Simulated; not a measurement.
# How TlBr absorbs and reflects light

What colour and refractive index does TlBr have at this level of theory?

Program: an electronic-structure code. Level of theory: DFT, PBEsol, plane-wave PAW, default files, scalar-relativistic, independent-particle optical response without local fields. Results are calculated unless marked as measured.

**1. The structure**

It takes space group Pm-3m (No. 221, cubic). The conventional cell has a = 3.980 Å, b = 3.980 Å, c = 3.980 Å, α = 90.00°, β = 90.00°, γ = 90.00°. Nearest to Tl lie 8 Br at 3.45 Å. Nearest to Br lie 8 Tl at 3.45 Å. Farther neighbours and most contacts between anions are not listed.

Structure file:

```cif
data_structure
_symmetry_space_group_name_H-M 'Pm-3m'
_symmetry_Int_Tables_number 221
_cell_length_a 3.9800
_cell_length_b 3.9800
_cell_length_c 3.9800
_cell_angle_alpha 90.000
_cell_angle_beta 90.000
_cell_angle_gamma 90.000
_cell_volume 63.04
loop_
_atom_site_label
_atom_site_type_symbol
_atom_site_symmetry_multiplicity
_atom_site_Wyckoff_symbol
_atom_site_fract_x
_atom_site_fract_y
_atom_site_fract_z
_atom_site_occupancy
Tl1 Tl 1 a 0.00000 0.00000 0.00000 1
Br1 Br 1 b 0.50000 0.50000 0.50000 1
```

**2. Ground state and bands**

The self-consistent density comes first; it also tells whether there is a gap, which decides the occupations and the need for a Drude term.

This step: DFT, PBEsol, plane-wave PAW, default files, scalar-relativistic, ground state.

input.yaml

```yaml
crystal:
  lattice:
    - [3.98, 0.0, 0.0]
    - [0.0, 3.98, 0.0]
    - [0.0, 0.0, 3.98]
  atoms:
    - { symbol: Tl, position: [0.0, 0.0, 0.0] }
    - { symbol: Br, position: [0.5, 0.5, 0.5] }
kpoints:
  mp_grid: { grid: [6, 6, 6] }
  band_path:
    path:
      - [[0.0, 0.0, 0.0], [0.0, 0.5, 0.0], [0.5, 0.5, 0.0], [0.0, 0.0, 0.0], [0.5, 0.5, 0.5], [0.0, 0.5, 0.0]]
      - [[0.5, 0.5, 0.0], [0.5, 0.5, 0.5]]
    npoints: 8
scf:
  occupations: { method: fermi_dirac, width: 0.05 }
  n_extra_bands: 6
hamiltonian:
  xc: pbesol
  pseudopotentials: { kind: paw }
output:
  forces: true
  stress: true
  populations: true
  write_bands: true
```

The run is started by

```sh
dft run input.yaml --threads 4 --pin off --max-ram 8192MiB --backend cpu --events-out ev --progress --plain --runs-dir out
```

Planned after this: spectrum. Settings of the main run: response mesh 6×6×6, line width 0.1 eV, cutoff 420 eV, fixed occupations.

Q: Predict the gap on the path; least direct gap on the path; electronic dielectric constant ε∞, mean over x, y and z; and absorption onset, first axis.

Light drives vertical transitions, so the absorption sets in only above the least direct gap, 1.73 eV, apart from the broadening. At this level (PBEsol, independent particles) TlBr has ε∞ = 6.87 and n = 2.66 at 1550 nm; absorption sets in near 1.8 eV, and Im ε peaks at 4.7 eV. The gap on the path is direct, 1.73 eV.

```
gap on the path                                                                                                                                     : 1.73 eV
least direct gap on the path                                                                                                                        : 1.73 eV
electronic dielectric constant ε∞, mean over x, y and z (by symmetry where fewer were run) (independent particles)                                  : 6.87
absorption onset, first axis (α over 10⁴ cm⁻¹, or the direct gap if that lies higher)                                                               : 1.78 eV
main peak of Im epsilon, first axis                                                                                                                 : 4.70 eV
photocurrent from vertical transitions in a film 500 nm thick on a perfect mirror (two passes), AM1.5G, no front reflection, all carriers collected : 19.7 mA/cm²
```

The absorption coefficient passes 10⁴ cm⁻¹ at 1.78 eV, inside the visible range. Distinct maxima of Im ε, read by a parabola through the highest points, lie at 4.70 eV (15), 6.53 eV (5.1), 8.41 eV (3.7) and 9.35 eV (3.5). The f-sum over the summed bands holds 15.3 of the cell's 20 electrons outside the frozen cores, 2 of which lie in bands more than 12 eV below the Fermi level, whose transitions come at higher energies. Up to 14 eV the strength has a mean oscillator energy of 5.8 eV, close to the main peak. Through 1 µm of it, D65 light comes out orange, dark (x = 0.572, y = 0.419; 2 % transmitted). A larger true gap would move the edge to shorter wavelengths and change the colour. Excitons and phonon-assisted transitions are missing, and so are local fields; PBEsol gaps are as a rule too small, which pulls the onset down and ε∞ up, while the missing spin-orbit coupling works the other way with such heavy atoms. In the base run ε includes the program's bounded estimate of what the bands above those summed add. Spin-orbit coupling is left out although heavy atoms are present.

Measured cost of the runs behind these results (PBEsol, TlBr, 2 atoms, k-mesh 6×6×6, cutoff 420 eV), all on 4 threads of Intel Xeon at 2.70GHz, shared host:

| run | dense mesh | wall time |
| --- | --- | --- |
| SCF and bands | – | 1 s |
| SCF and optical response | 6×6×6 | 4.5 s |

[Logs are printed without paths, hosts, clocks, repeated set-up lines and the standing remarks that a program may print on its own settings, such as how far it seeks lower states.]

[Hosts, paths, dates, database ids (printed as entryN), source tags and the programs' standing remarks are cut or masked in the printed files.]
